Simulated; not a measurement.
**Screening in Bi2Te3 (Tellurobismuthite)**

How strongly does Bi2Te3 (Tellurobismuthite) screen? Routes: perturbation theory, a sum over states and the RPA step of G0W0.

Method: linear response on PBE, plane waves, PAW.

This is a report of a sequence of runs, with most program output left out.

### 1. Starting point

The structure is trigonal, space group R-3m (No. 166). Conventional cell: a = 4.386 Å, b = 4.386 Å, c = 30.497 Å, α = 90.00°, β = 90.00°, γ = 120.00°. Nearest to Bi lie 6 Te at 3.07 to 3.25 Å. Nearest to Te lie 6 Bi at 3.25 Å. Nearest to Te lie 3 Bi at 3.07 Å. Farther neighbours and most contacts between anions are not listed.

The cell and positions come from the Crystallography Open Database and are kept as given unless a step says otherwise. Spin-orbit coupling is left out unless a step names it. The default PAW set here is soft_2. Its files were made with PBE.

### 2. Response to a homogeneous field

The response to a uniform field gives ε∞, a yardstick for the screening that GW builds on its mesh.

This step: dielectric response by perturbation theory, PBE, plane waves, PAW.

File input.yaml:

```yaml
crystal:
  lattice:
    - [2.193, 1.2661291403, 10.1656666667]
    - [-2.193, 1.2661291403, 10.1656666667]
    - [0.0, -2.5322582807, 10.1656666667]
  atoms:
    - { symbol: Bi, position: [0.4, 0.4, 0.4] }
    - { symbol: Bi, position: [0.6, 0.6, 0.6] }
    - { symbol: Te, position: [0.0, 0.0, 0.0] }
    - { symbol: Te, position: [0.2095, 0.2095, 0.2095] }
    - { symbol: Te, position: [0.7905, 0.7905, 0.7905] }
kpoints:
  mp_grid: { grid: [6, 6, 6] }
hamiltonian:
  xc: pbe
scf:
  occupations: { method: fixed }
dielectric: {}
```

The run is started by

```
> dft run input.yaml --threads 3 --pin off --max-ram 92160MiB --backend cuda --events-out ev --progress --plain --runs-dir out --devices 1 --max-vram 13GiB  # rebuilt from the run's record
```

Run time: 2.2 min. Hardware: 1 × NVIDIA H100 80GB HBM3 (shared by 6 runs) with 3 threads of AMD EPYC 7R13 (Zen 3), shared host; peak memory 6.4 GiB; 4.8 min of CPU time.

This step gave:

| Property | Result |
| --- | --- |
| stated error of ε∞ | 0.25 |

One over ε∞ averages 0.03, well under the quarter of exact exchange in PBE0, which by this rule of thumb may open the gap too far.

High-frequency dielectric tensor:

```
41.74  0.00  0.00
 0.00 41.74  0.00
 0.00  0.00 33.58
```

Born effective charge (e), principal values of the symmetric part by kind of site:

```csv
atom,atoms with these values,low,middle,high,mean
Bi1,2,4.43,7.86,7.86,6.72
Te3,1,-6.64,-6.64,-6.10,-6.46
Te4,2,-4.54,-4.54,-1.38,-3.49
```

In full for Te4:

```
-4.54  0.00  0.00
 0.00 -4.54  0.00
 0.00  0.00 -1.38
```

### 3. Independent-particle spectrum

The independent-particle spectrum shows where the oscillator strength lies, before excitons and local fields.

This step: independent-particle optics on PBE, plane waves, PAW.

input.yaml, as its differences from that of step 2:

```diff
@@ -17,2 +17,4 @@
   occupations: { method: fixed }
-dielectric: {}
+  n_extra_bands: 116
+output:
+  optics: { e_range: [0, 25], de: 0.1, sigma: 0.2 }
```

Run time: 5.5 min. Hardware: 1 × NVIDIA H100 80GB HBM3 (shared by 6 runs) with 3 threads; peak memory 2.5 GiB.

This step gave:

```yaml
eps_infinity_without_local_fields_xx_yy_zz: 43.49, 43.49, 41.32
electrons_in_the_f_sum_xx_yy_zz: 75.19, 75.19, 75.52
bands_in_the_explicit_sum_the_static_value_is_completed_to_all_bands: 155
```

The sum gives ε∞ = 43.49 and 41.32 without local fields.

Independent particles, no local fields, Gaussian width 0.2 eV. Table of ε₂ by photon energy; read off at these points:

| photon energy (eV) | xx=yy | zz |
| --- | --- | --- |
| 0.00 | 0 | 0 |
| 0.50 | 1.76 | 1.39 |
| 1.00 | 24.3 | 14.6 |
| 1.50 | 92.2 | 69.4 |
| 1.60 | 96.4 | 87.4 |
| 1.80 | 79.2 | 105 |
| 2.00 | 51.2 | 80.1 |
| 2.50 | 17.9 | 24.1 |
| 3.00 | 8.39 | 10.3 |
| 3.50 | 4.67 | 5.26 |
| 4.00 | 2.91 | 2.87 |
| 4.50 | 2.55 | 1.80 |
| 5.00 | 2.29 | 1.21 |
| 5.50 | 2.38 | 0.991 |
| 6.00 | 3.37 | 1.97 |
| 6.50 | 7.62 | 4.61 |
| 7.00 | 5.39 | 5.86 |
| 7.50 | 4.36 | 5.30 |
| 8.00 | 2.97 | 3.25 |
| 8.50 | 2.27 | 2.36 |
| 9.00 | 1.79 | 1.83 |
| 9.50 | 1.45 | 1.40 |
| 10.00 | 1.30 | 1.18 |
| 10.50 | 1.23 | 1.11 |
| 11.00 | 1.04 | 0.993 |
| 11.50 | 0.900 | 0.867 |
| 12.00 | 0.772 | 0.784 |
| 12.50 | 0.781 | 0.735 |
| 13.00 | 0.758 | 0.716 |
| 13.50 | 0.763 | 0.732 |
| 14.00 | 0.623 | 0.580 |
| 14.50 | 0.627 | 0.608 |
| 15.00 | 0.629 | 0.567 |
| 15.50 | 0.410 | 0.405 |
| 16.00 | 0.238 | 0.241 |
| 16.50 | 0.221 | 0.229 |
| 17.00 | 0.251 | 0.232 |
| 17.50 | 0.233 | 0.210 |
| 18.00 | 0.199 | 0.182 |
| 18.50 | 0.174 | 0.165 |
| 19.00 | 0.163 | 0.145 |
| 19.50 | 0.150 | 0.130 |
| 20.00 | 0.135 | 0.117 |
| 20.50 | 0.124 | 0.108 |
| 21.00 | 0.119 | 0.102 |
| 21.50 | 0.109 | 0.102 |
| 22.00 | 0.102 | 0.0993 |
| 22.50 | 0.0937 | 0.0927 |
| 23.00 | 0.0878 | 0.0836 |
| 23.50 | 0.0832 | 0.0883 |
| 24.00 | 0.235 | 0.255 |
| 24.50 | 0.377 | 0.359 |
| 25.00 | 0.281 | 0.272 |

The loss function has structure finer than the step of the table below, so its rows give means over 0.5 eV, whole bins alone (the curve runs from 0 to 25 eV). Peaks (eV: height): xx=yy 16.20: 4.36; zz 5.70: 0.851, 16.10: 4.28.

Independent particles, no local fields, Gaussian width 0.2 eV. Loss function against photon energy; means over each step:

| photon energy (eV) | xx=yy | zz |
| --- | --- | --- |
| 0.5 | 9.3e-4 | 7.8e-4 |
| 1.0 | 0.00466 | 0.00360 |
| 1.5 | 0.00910 | 0.00726 |
| 2.0 | 0.0139 | 0.0109 |
| 2.5 | 0.0203 | 0.0156 |
| 3.0 | 0.0291 | 0.0215 |
| 3.5 | 0.0431 | 0.0275 |
| 4.0 | 0.0745 | 0.0377 |
| 4.5 | 0.160 | 0.0575 |
| 5.0 | 0.299 | 0.114 |
| 5.5 | 0.400 | 0.521 |
| 6.0 | 0.228 | 0.406 |
| 6.5 | 0.134 | 0.208 |
| 7.0 | 0.150 | 0.175 |
| 7.5 | 0.172 | 0.158 |
| 8.0 | 0.185 | 0.175 |
| 8.5 | 0.223 | 0.209 |
| 9.0 | 0.265 | 0.244 |
| 9.5 | 0.335 | 0.303 |
| 10.0 | 0.425 | 0.396 |
| 10.5 | 0.481 | 0.494 |
| 11.0 | 0.560 | 0.570 |
| 11.5 | 0.685 | 0.700 |
| 12.0 | 0.886 | 0.872 |
| 12.5 | 1.05 | 1.04 |
| 13.0 | 1.15 | 1.20 |
| 13.5 | 1.18 | 1.22 |
| 14.0 | 1.41 | 1.48 |
| 14.5 | 1.53 | 1.58 |
| 15.0 | 1.51 | 1.64 |
| 15.5 | 1.90 | 2.06 |
| 16.0 | 3.87 | 3.81 |
| 16.5 | 3.55 | 3.63 |
| 17.0 | 2.46 | 2.69 |
| 17.5 | 2.12 | 2.15 |
| 18.0 | 1.64 | 1.57 |
| 18.5 | 1.17 | 1.14 |
| 19.0 | 0.870 | 0.814 |
| 19.5 | 0.680 | 0.606 |
| 20.0 | 0.527 | 0.454 |
| 20.5 | 0.413 | 0.354 |
| 21.0 | 0.342 | 0.288 |
| 21.5 | 0.280 | 0.249 |
| 22.0 | 0.233 | 0.219 |
| 22.5 | 0.189 | 0.182 |
| 23.0 | 0.152 | 0.144 |
| 23.5 | 0.124 | 0.128 |
| 24.0 | 0.243 | 0.263 |
| 24.5 | 0.491 | 0.477 |

Independent particles, no local fields, Gaussian width 0.2 eV. Table of ε₁ by photon energy:

```
photon energy (eV)    xx=yy       zz
                 0     43.5     41.3
                 1     67.8     62.2
                 2    -33.0    -31.0
                 3    -14.8    -19.3
                 4    -5.68    -8.26
                 5    -1.63    -3.17
                 6     2.02     1.44
                 7    -2.66   -0.185
                 8    -2.71    -2.82
                 9    -1.90    -2.05
                10    -1.16    -1.26
                11   -0.887   -0.880
                12   -0.523   -0.530
                13   -0.278   -0.279
                14   -0.219   -0.216
                15   -0.152   -0.152
                16  -0.0384  -0.0345
                17    0.202    0.184
                18    0.286    0.290
                19    0.402    0.399
                20    0.490    0.496
                21    0.577    0.588
                22    0.656    0.667
                23    0.754    0.761
                24    0.988    0.967
                25    0.717    0.722
```

### 4. RPA screening from the G0W0 run

Now the one-shot GW correction: screening in the RPA, then the self-energy of the levels asked for.

This step: G0W0 on PBE, plane waves, PAW.

input.yaml, the sections that differ from step 3:

```yaml
kpoints:
  mp_grid: { grid: [4, 4, 4] }
scf:
  occupations: { method: fixed }
gw:
  n_empty_bands: 1087
  ecut_chi: 200.0
  qp_bands: [v2, c2]
  qp_kpoints: band_edges
  screening: { model: contour_deformation }
# crystal, hamiltonian: as in step 3
# output: removed
```

Run time: 2.2 min. Hardware: 1 × NVIDIA H100 80GB HBM3 (shared by 6 runs) with 3 threads; peak memory 4.5 GiB; 3.8 min of CPU time.

Numbers from this step:

```yaml
bands_summed: 1126
rpa_eps_infinity_on_this_mesh_eigenvalues: 47.39, 47.39, 54.40
plane_waves_in_the_screening_matrix: 1073
g0w0_gap_on_the_mesh: 0.5218 eV
k_of_the_valence_top: 0, 0, 0
k_of_the_conduction_bottom: 0, 0, 0
starting_gap_on_the_mesh: 0.2971 eV
least_direct_g0w0_gap_on_the_computed_points: 0.5218 eV
```

The gap on the mesh goes from 0.30 eV to 0.52 eV, a correction of +0.22 eV. Between the two edge states, bare exchange in place of the xc potential would open the gap by 3.07 eV, and correlation takes back 2.84 eV.

Mean over the mesh in bins of 0.25 1/Å. Static inverse dielectric function, diagonal against length of q+G:

length of q+G (Å⁻¹), static inverse dielectric function, diagonal and a bar:
```
     0.23      0.053 
     0.49      0.126 ##
     1.04      0.311 ########
     1.25      0.384 ###########
     1.50      0.473 #############
     2.00      0.618 ##################
     2.26      0.677 ####################
     2.52      0.726 ######################
     3.00      0.801 ########################
     3.26      0.836 #########################
     3.50      0.867 ##########################
     4.00      0.913 ############################
     4.25      0.929 ############################
     4.50      0.941 ############################
     5.00      0.959 #############################
     5.25      0.965 #############################
     5.50      0.970 #############################
     6.00      0.979 ##############################
     6.25      0.982 ##############################
     6.50      0.985 ##############################
     7.00      0.990 ##############################
     7.19      0.991 ##############################
```

### 5. The values together

Times are wall times on 1 × NVIDIA H100 80GB HBM3 (shared by 6 runs) with 3 threads of AMD EPYC 7R13 (Zen 3), shared host, good to a factor of about two.

```csv
method,mesh,"ε∞, low",middle,high,mean,time
perturbation theory (local fields and xc kernel),6×6×6 (response on 1728 points),33.58,41.74,41.74,39.02,2.2 min
sum over states (no local fields),6×6×6,41.32,43.49,43.49,42.77,5.5 min
"RPA with local fields, on the GW mesh",4×4×4,47.39,47.39,54.40,49.72,2.2 min
```

### 6. Outcome

```json
{"perturbation theory (local fields and xc kernel)": "33.58, 41.74, 41.74", "sum over states (no local fields)": "41.32, 43.49, 43.49", "RPA with local fields, on the GW mesh": "47.39, 47.39, 54.40"}
```

What this shows: Mean Born effective charge: Bi1 6.72, Te3 -6.46, Te4 -3.49 e. The ε₂ (xx=yy) has its highest peak at 1.6 eV. The loss function (xx=yy) has its highest peak at 16.2 eV. The sum without local fields gives 42.77 in the mean against 39.02 by perturbation theory; local fields lower ε∞ and the xc kernel gives part of it back, though the sum also carries the error of its own mesh. The RPA values on the 4×4×4 mesh average 1.27 times those of perturbation theory (means 49.72 and 39.02, which can hide unlike anisotropies). Without the xc kernel RPA should lie a little lower; it lies higher here. Perturbation theory sums its response on a denser mesh of its own, so the coarser sum of the GW run is the likely cause. Ions are clamped, so the lattice part of the static constant is not in these numbers.

[Paths, hosts, dates, memory and timing lines, banners, echoed tables and standing remarks are left out of the program output.]

[Logs are printed without paths, hosts, clocks, repeated set-up lines and the standing remarks that a program may print on its own settings, such as how far it seeks lower states.]

[Runs of the session that timed out or met a known fault of the program may be left out.]

[Cells called generated may have been cut or substituted from an entry of the Crystallography Open Database or the Materials Project.]

[Hosts, paths, dates, database ids (printed as entryN), source tags and the programs' standing remarks are cut or masked in the printed files.]
